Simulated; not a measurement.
**CoSn: parallel and opposed starts**

Aim: find out whether CoSn carries moments, and which collinear order costs least.

Method: PBE; plane-wave spin-polarised DFT, collinear, default PAW files, self-consistent single point.

## 1. Set-up

Symmetry: P6/mmm, No. 191, hexagonal system. Conventional cell: a = 5.246 Å, b = 5.246 Å, c = 4.188 Å, α = 90.00°, β = 90.00°, γ = 120.00°. Co has 6 Sn at 2.58 to 2.62 Å and 4 Co at 2.62 Å nearest. Nearest to Sn lie 6 Co at 2.58 Å. Nearest to Sn lie 6 Co at 2.62 Å. Farther neighbours are not listed.

## 2. Order 1, typed as ferro +++

The first start has every moment pointing the same way.

input.yaml

```yaml
crystal:
  lattice:
    - [5.2460399276, 0.0, 0.0]
    - [-2.6230199638, 4.5432038466, 0.0]
    - [0.0, 0.0, 4.1875903]
  atoms:
    - { symbol: Co, position: [0.0, 0.5, 0.0], spin: 2.0 }
    - { symbol: Co, position: [0.5, 0.5, 0.0], spin: 2.0 }
    - { symbol: Co, position: [0.5, 0.0, 0.0], spin: 2.0 }
    - { symbol: Sn, position: [0.66666667, 0.33333333, 0.5] }
    - { symbol: Sn, position: [0.33333333, 0.66666667, 0.5] }
    - { symbol: Sn, position: [0.0, 0.0, 0.0] }
magnetization:
  spin_polarized: true
kpoints:
  mp_grid: { grid: [8, 8, 10] }
hamiltonian:
  xc: pbe
scf:
  occupations: { method: fermi_dirac, width: 0.1 }
  lower_state_search: "off"
checkpoint:
  write: ground.run
  compress: false
  write_wavefunctions: false
  write_every: 100000
```

Command:

```
$ dft run input.yaml --threads 4 --pin off --max-ram 8192MiB --backend cpu --events-out ev --progress --plain --runs-dir out
```

Numbers of over 12 decimals in the logs are rounded to 6 here.

What it wrote:

```text
Engine: dft, aarch64-unknown-linux-gnu
Pseudopotentials: kind: paw
Pseudopotential: Co, paw, valence charge 17, recommended cutoff 420 eV (normal), Co.paw
Pseudopotential: Sn, paw, valence charge 14, recommended cutoff 420 eV (normal), Sn.paw
Functional definition: PBE
  parameter kappa = 0.804
  parameter beta = 0.066725
  exchange = pbe_x(kappa = kappa, mu = beta*pi^2/3)
  correlation = pbe_c(beta = beta)
Crystal: 6 atoms, lattice volume = 99.806 Å³
Basis set: ecut = 420 eV, 1939 PW (Γ)
Bands: 60, of which v1, the nominal top of the filled ones, is band 47 counted from 1 (46 counted from 0)
Symmetry: 24 space group operations
Space group: P6/mmm (ITA 191), of the structure as read, at distance tolerance 4.6e-5 Å
Magnetic group: BNS 191.233 (UNI 1463), of the structure as read, at distance tolerance 4.6e-5 Å
k-points: 60 of 640
Non-local potential: Co, projectors of the file, l = 0: 3, l = 1: 2, l = 2: 3, l = 3: 1
Non-local potential: Sn, projectors of the file, l = 0: 2, l = 1: 2, l = 2: 2, l = 3: 2
PAW form: soft (Blöchl's): semilocal exchange-correlation on the pseudo side does not see the compensation charge
PAW one-centre angular grid: Co, 590 points (default); XC on 64 Gauss nodes
PAW one-centre angular grid: Sn, 590 points (default); XC on 64 Gauss nodes
Initial density: superposition of atomic densities (chi_scale 0.1, normalization cell)
Starting moments: Σ|m| = 6 μB on 3 of 6 sites
Initial wavefunctions: pseudopotential atomic-orbital guess
Functional: x = pbe(κ = 0.804, μ = 0.219515), c = pbe(β = 0.066725)
SCF iter   1: F=—  HF=-33456.199312 eV  |F-HF|=—  |Δ(HF+E_count)|=         —  Δρ=1.89e-1 (↑2.90e-2 ↓1.89e-1)  dr2=4.22e1  dr2_m=8.78e0  M=1.488 μB ∫|m|=2.070 μB  β_m=0.30  ethr=3.10e-3  ⟨swp⟩=7.8  Hψ=29479  notcnv=0  defer=70
preconditioner: auto → Kerker (q_TF=auto, 2.696 Å⁻¹)  [metal: Δε(μ)=0.059 eV  Ē_g=15.667 eV  σ=0.100 eV  W_gap=0.15  n_scr=26 (ndim 8)  ℏωp=30.9 eV  f_vac=0.000  D(μ)=2.89/eV (n_scr^D=20)]
spin=Collinear: Kerker preconditioning applied to the charge; magnetization (m = ρ↑ − ρ↓) channel mixes plain (no charge-response kernel on spin).
SCF iter   2: F=—  HF=-33453.099145 eV  |F-HF|=—  |Δ(HF+E_count)|=    3.10e0  Δρ=8.51e-2 (↑8.51e-2 ↓3.65e-2)  dr2=5.03e0  dr2_m=2.47e0  M=2.095 μB ∫|m|=2.749 μB  β_m=0.30  ethr=3.10e-3  ⟨swp⟩=3.0  Hψ=16000  notcnv=0  defer=468
SCF iter   3: F=—  HF=-33452.453434 eV  |F-HF|=—  |Δ(HF+E_count)|=   6.46e-1  Δρ=5.53e-2 (↑4.66e-2 ↓5.53e-2)  dr2=4.62e0  dr2_m=2.07e0  M=1.706 μB ∫|m|=2.347 μB  β_m=0.30  ethr=3.10e-3  ⟨swp⟩=2.1  Hψ=11107  notcnv=0  defer=413
SCF iter   4: F=—  HF=-33451.485978 eV  |F-HF|=—  |Δ(HF+E_count)|=   9.67e-1  Δρ=4.16e-2 (↑4.16e-2 ↓9.78e-3)  dr2=1.68e0  dr2_m=4.78e-1  M=2.145 μB ∫|m|=2.691 μB  β_m=0.30  ethr=3.10e-3  ⟨swp⟩=4.1  Hψ=14796  notcnv=0  defer=413
SCF iter   5: F=—  HF=-33451.378193 eV  |F-HF|=—  |Δ(HF+E_count)|=   1.08e-1  Δρ=3.13e-2 (↑3.13e-2 ↓2.54e-2)  dr2=1.63e-1  dr2_m=7.20e-1  M=1.689 μB ∫|m|=2.287 μB  β_m=0.30  ethr=1.81e-3  ⟨swp⟩=2.1  Hψ=9266  notcnv=0  defer=407
SCF iter   6: F=—  HF=-33451.384054 eV  |F-HF|=—  |Δ(HF+E_count)|=   5.86e-3  Δρ=2.66e-2 (↑2.66e-2 ↓2.08e-2)  dr2=1.69e-1  dr2_m=5.01e-1  M=1.600 μB ∫|m|=2.147 μB  β_m=0.30  ethr=1.75e-4  ⟨swp⟩=2.1  Hψ=13605  notcnv=0  defer=407
SCF iter   7: F=—  HF=-33451.429430 eV  |F-HF|=—  |Δ(HF+E_count)|=   4.54e-2  Δρ=3.32e-2 (↑1.92e-2 ↓3.32e-2)  dr2=2.04e-1  dr2_m=6.23e-1  M=1.255 μB ∫|m|=1.820 μB  β_m=0.30  ethr=1.75e-4  ⟨swp⟩=2.0  Hψ=10406  notcnv=0  defer=414
SCF iter   8: F=—  HF=-33451.463013 eV  |F-HF|=—  |Δ(HF+E_count)|=   3.36e-2  Δρ=2.79e-2 (↑1.96e-2 ↓2.79e-2)  dr2=6.49e-2  dr2_m=5.14e-1  M=1.100 μB ∫|m|=1.628 μB  β_m=0.30  ethr=1.75e-4  ⟨swp⟩=2.0  Hψ=8682  notcnv=0  defer=414
SCF iter   9: F=—  HF=-33451.499218 eV  |F-HF|=—  |Δ(HF+E_count)|=   3.62e-2  Δρ=2.58e-2 (↑1.87e-2 ↓2.58e-2)  dr2=6.10e-2  dr2_m=4.51e-1  M=0.934 μB ∫|m|=1.432 μB  β_m=0.30  ethr=6.98e-5  ⟨swp⟩=1.0  Hψ=6780  notcnv=0  defer=414
SCF iter  10: F=—  HF=-33451.527604 eV  |F-HF|=—  |Δ(HF+E_count)|=   2.84e-2  Δρ=2.79e-2 (↑2.79e-2 ↓8.66e-3)  dr2=3.73e-1  dr2_m=2.87e-1  M=0.912 μB ∫|m|=1.343 μB  β_m=0.30  ethr=6.55e-5  ⟨swp⟩=2.0  Hψ=13563  notcnv=0  defer=414
[...]
spin-set hold released at iteration 14 (site moments contracting): the magnetisation degrees of freedom join the quasi-Newton model from the next iteration; the mixer history was flushed
[...]
SCF iter  17: F=—  HF=-33451.630970 eV  |F-HF|=—  |Δ(HF+E_count)|=   1.02e-2  Δρ=1.52e-3 (↑1.32e-3 ↓1.52e-3)  dr2=4.51e-3  dr2_m=2.43e-4  M=0.010 μB ∫|m|=0.026 μB  β_m=0.41  ethr=3.18e-7  ⟨swp⟩=3.3  Hψ=14929  notcnv=0  defer=417
SCF iter  18: F=—  HF=-33451.630691 eV  |F-HF|=—  |Δ(HF+E_count)|=   2.78e-4  Δρ=5.31e-4 (↑5.31e-4 ↓5.07e-4)  dr2=2.03e-4  dr2_m=1.45e-4  M=0.014 μB ∫|m|=0.029 μB  β_m=0.70  ethr=3.18e-7  ⟨swp⟩=2.0  Hψ=13359  notcnv=0  defer=417
SCF iter  19: F=—  HF=-33451.630915 eV  |F-HF|=—  |Δ(HF+E_count)|=   2.23e-4  Δρ=4.03e-4 (↑4.03e-4 ↓1.78e-4)  dr2=1.72e-4  dr2_m=2.63e-5  M=0.010 μB ∫|m|=0.016 μB  β_m=0.72  ethr=2.18e-7  ⟨swp⟩=2.0  Hψ=8881  notcnv=0  defer=417
SCF iter  20: F=—  HF=-33451.630931 eV  |F-HF|=—  |Δ(HF+E_count)|=   1.57e-5  Δρ=7.86e-5 (↑4.76e-5 ↓7.86e-5)  dr2=3.48e-6  dr2_m=3.14e-6  M=0.003 μB ∫|m|=0.005 μB  β_m=0.86  ethr=1.85e-7  ⟨swp⟩=1.7  Hψ=7788  notcnv=0  defer=417
SCF iter  21: F=—  HF=-33451.630939 eV  |F-HF|=—  |Δ(HF+E_count)|=   8.66e-6  Δρ=8.55e-5 (↑7.80e-5 ↓8.55e-5)  dr2=1.88e-5  dr2_m=5.99e-7  M=0.001 μB ∫|m|=0.002 μB  β_m=0.86  ethr=3.74e-9  ⟨swp⟩=2.1  Hψ=12494  notcnv=0  defer=417
SCF iter  22: F=—  HF=-33451.630939 eV  |F-HF|=—  |Δ(HF+E_count)|=   1.50e-7  Δρ=7.45e-6 (↑6.98e-6 ↓7.45e-6)  dr2=8.81e-8  dr2_m=1.35e-8  M=0.000 μB ∫|m|=0.000 μB  β_m=0.91  ethr=1.08e-10  ⟨swp⟩=2.0  Hψ=21876  notcnv=0
SCF iter  23: F=—  HF=-33451.630939 eV  |F-HF|=—  |Δ(HF+E_count)|=   1.45e-7  Δρ=1.78e-5 (↑1.60e-5 ↓1.78e-5)  dr2=7.74e-7  dr2_m=3.64e-9  M=-0.000 μB ∫|m|=0.000 μB  β_m=0.95  ethr=9.48e-11  ⟨swp⟩=2.6  Hψ=13615  notcnv=0  recentre
iter 24 did not close the SCF: its close was put off for a magnetic moment that had not settled (scf_convergence_deferred on its scf_iter line)
SCF iter  24: F=-33451.630939 eV  HF=-33451.630939 eV  |F-HF|=9.13e-9  |Δ(HF+E_count)|=   6.30e-8  Δρ=2.37e-6 (↑2.37e-6 ↓1.88e-6)  dr2=1.68e-8  dr2_m=1.38e-10  M=-0.000 μB ∫|m|=0.000 μB  β_m=0.97  ethr=9.48e-11  ⟨swp⟩=1.0  Hψ=20122  notcnv=0
SCF iter  25: F=-33451.630939 eV  HF=-33451.630939 eV  |F-HF|=7.49e-9  |Δ(HF+E_count)|=  3.27e-10  Δρ=1.63e-6 (↑1.62e-6 ↓1.63e-6)  dr2=9.89e-9  dr2_m=3.18e-11  M=-0.000 μB ∫|m|=0.000 μB  ethr=1.81e-11  ⟨swp⟩=1.0  Hψ=14467  notcnv=0
WARN: the starting moments were not kept: the SCF closed with an absolute magnetisation of 1.3e-5 μB, where they sum to 6 μB in size (3 sites). That is at most 0.1 of that sum. Measured as dr2_m measures the in/out step, that magnetisation stands 5.9e-11 eV from none, at or under the dr2_threshold of 1.0e-7 eV: it is no larger than a step whose dr2_m would equal this threshold. The system may hold no moment; this SCF [...]
SCF 1 converged in 25 iterations: F = -33451.630939 eV  dr2 = 9.89e-9
  greatest PAW one-centre occupation: 1.001 electrons in one spin orbital (limit 2), on the Co atom at site 2 (counted from 0), in its partial waves of l = 1
SCF converged after 25 iterations
Magnetization: -0.0000 μB (46.5000 up, 46.5000 down)
Absolute magnetization: 0.0000 μB (∫|ρ↑−ρ↓|, with the PAW one-centre terms)
Spin contamination: 0.0000 ħ² per cell (⟨S²⟩ above its minimum at these occupations)
Per-site moments (μB) at R_I (Å): [(-2.2044118041503463e-6, 1.065927), (-2.204411804260985e-6, 1.065927), (-2.2044118048686993e-6, 1.065927), (-4.6587282016175275e-8, 1.065927), (-4.6587282053239504e-8, 1.065927), (2.4843250352760145e-7, 1.081996)]
Free energy (F): -33451.630939 eV
Harris-Foulkes:  -33451.630939 eV  (|F-HF|=7.49e-9)
Internal energy: -33451.500452 eV  (E = F + TS)
E sigma→0 (E₀):  -33451.565696 eV
Entropy (-TS):   -0.130487 eV (-21.748 meV/atom)
Fermi energy:    15.204338 eV
--- Per-component energies (eV) ---
  E_band       = -947.950144
  E_kinetic    = 1935.417147
  E_local      = -13281.754455  (includes V_loc(G=0)·N_el)
  E_nonlocal   = 1282.156429
  E_hartree    = 6293.517731
  E_xc         = -1625.550353
  E_vxc        = -906.038361  (∫ρ·V_xc dr)
  E_paw        = -16973.850921  (= ΣΔE_a)
  E_vpaw       = -2564.752939  (= ΣTr[D̂ρ^β])
  E_aug_tail   = 0.000215  (compensation charges beyond the density's cutoff)
  E_ewald      = -11081.436245
  E_smearing   = -0.130487  (= −TS)
  E_closure    = 0.000000  (closes the sum)
  Σ components = -33451.630939   (vs F -33451.630939, Δ=0.00e0)
```

Elapsed: 27 s, on 4 threads of Arm Neoverse V1, shared host; peak memory 0.77 GiB; 1.7 min of CPU time.

Reading the cycles: dr2 is the Hartree energy of the density residual (eV), the measure of convergence; HF is the Harris–Foulkes estimate of the energy, which meets the free energy F at convergence.

The site moment vanishes on all atoms.

The run ends non-magnetic by the rule used here (no moment over 0.15 μB; the largest is 0.000).

## 3. Order 2, typed as antiferro q=(0,0,1/2) +−+−+−

Wavevectors q are in fractions of the reciprocal vectors of the first cell as typed.

Opposed moments come next; the k mesh has the same density, so that energies compare.

This order needs a doubled cell of 12 atoms.

input.yaml, the sections that differ from step 2:

```yaml
crystal:
  lattice:
    - [5.2460399276, 0.0, 0.0]
    - [-2.6230199638, 4.5432038466, 0.0]
    - [0.0, 0.0, 8.3751806]
  atoms:
    - { symbol: Co, position: [0.0, 0.5, 0.0], spin: 2.0 }
    - { symbol: Co, position: [0.0, 0.5, 0.5], spin: -2.0 }
    - { symbol: Co, position: [0.5, 0.5, 0.0], spin: 2.0 }
    - { symbol: Co, position: [0.5, 0.5, 0.5], spin: -2.0 }
    - { symbol: Co, position: [0.5, 0.0, 0.0], spin: 2.0 }
    - { symbol: Co, position: [0.5, 0.0, 0.5], spin: -2.0 }
    - { symbol: Sn, position: [0.66666667, 0.33333333, 0.25] }
    - { symbol: Sn, position: [0.66666667, 0.33333333, 0.75] }
    - { symbol: Sn, position: [0.33333333, 0.66666667, 0.25] }
    - { symbol: Sn, position: [0.33333333, 0.66666667, 0.75] }
    - { symbol: Sn, position: [0.0, 0.0, 0.0] }
    - { symbol: Sn, position: [0.0, 0.0, 0.5] }
kpoints:
  mp_grid: { grid: [8, 8, 5] }
# magnetization, hamiltonian, scf, checkpoint: as in step 2
```

What it wrote:

```text
[...]
Crystal: 12 atoms, lattice volume = 199.613 Å³
Basis set: ecut = 420 eV, 3933 PW (Γ)
Bands: 119, of which v1, the nominal top of the filled ones, is band 93 counted from 1 (92 counted from 0)
Symmetry: 24 space group operations
[...]
k-points: 30 of 320
[...]
Starting moments: Σ|m| = 12 μB on 6 of 12 sites
Starting magnetic order: antiferromagnet; a translation exchanges its spin sublattices: spin-degenerate at every k-point
[...]
SCF iter   1: F=—  HF=-66912.343050 eV  |F-HF|=—  |Δ(HF+E_count)|=         —  Δρ=1.35e-1 (↑1.35e-1 ↓1.35e-1)  dr2=8.34e1  dr2_m=1.76e1  M=0.000 μB ∫|m|=4.195 μB  β_m=0.30  ethr=3.10e-3  ⟨swp⟩=4.9  Hψ=12812  notcnv=0  defer=123
[...]
SCF iter  25: F=-66903.261878 eV  HF=-66903.261878 eV  |F-HF|=1.11e-8  |Δ(HF+E_count)|=  9.60e-10  Δρ=1.38e-6 (↑1.38e-6 ↓1.38e-6)  dr2=1.35e-8  dr2_m=7.66e-11  M=0.000 μB ∫|m|=0.000 μB  ethr=4.42e-12  ⟨swp⟩=1.0  Hψ=8081  notcnv=0
[...]
SCF 1 converged in 25 iterations: F = -66903.261878 eV  dr2 = 1.35e-8
[...]
SCF converged after 25 iterations
Magnetization: 0.0000 μB (93.0000 up, 93.0000 down)
Absolute magnetization: 0.0000 μB (∫|ρ↑−ρ↓|, with the PAW one-centre terms)
[...]
Per-site moments (μB) at R_I (Å): [(-2.345462585916408e-6, 1.065927), (2.345462585916408e-6, 1.065927), (-2.3454625859164036e-6, 1.065927), (2.3454625859164036e-6, 1.065927), (-2.345462585916406e-6, 1.065927), (2.345462585916406e-6, 1.065927), (0, 1.065927), (0, 1.065927), (0, 1.065927), (0, 1.065927), (1.7012921418060652e-7, 1.081996), (-1.7012921418060652e-7, 1.081996)]
Free energy (F): -66903.261878 eV
[...]
Internal energy: -66903.000904 eV  (E = F + TS)
E sigma→0 (E₀):  -66903.131391 eV
Entropy (-TS):   -0.260974 eV (-21.748 meV/atom)
Fermi energy:    15.204343 eV
[...]
```

It took 24 s on 4 threads; peak memory 1.4 GiB.

The site moment vanishes on all atoms.

The run ends non-magnetic by the rule used here (no moment over 0.15 μB; the largest is 0.000).

## 4. Results

- lowest state found: non-magnetic
- starts that kept a moment: 0 of 2

What this shows: None of the 2 starts keeps a moment, so these runs find no magnetism at this level; orders in larger cells may still exist. The runs' energies spread over under 0.001 meV an atom.

Caveats: Only free energies at a smearing of 0.1 eV are compared; with states at the Fermi level the differences shift at zero width. Only 1 distinct collinear end states were compared; further patterns, canted and longer-period orders are not in the ranking. The cell is a computed entry of a database, at its computed volume; whether it is the phase that this substance takes at low temperature was not checked, so the results belong to this structure alone. The program's own search for lower states was off in the run that this rests on.

[Logs and program files are shortened in this print: banners, set-up blocks, solver, clock and traceback lines can be left out without a mark of their own.]

[Logs are printed without paths, hosts, clocks, repeated set-up lines and the standing remarks that a program may print on its own settings, such as how far it seeks lower states.]

[Hosts, paths, dates, database ids (printed as entryN), source tags and the programs' standing remarks are cut or masked in the printed files.]

[Where a cell is said to come from a database of computed structures, the database is the Materials Project.]
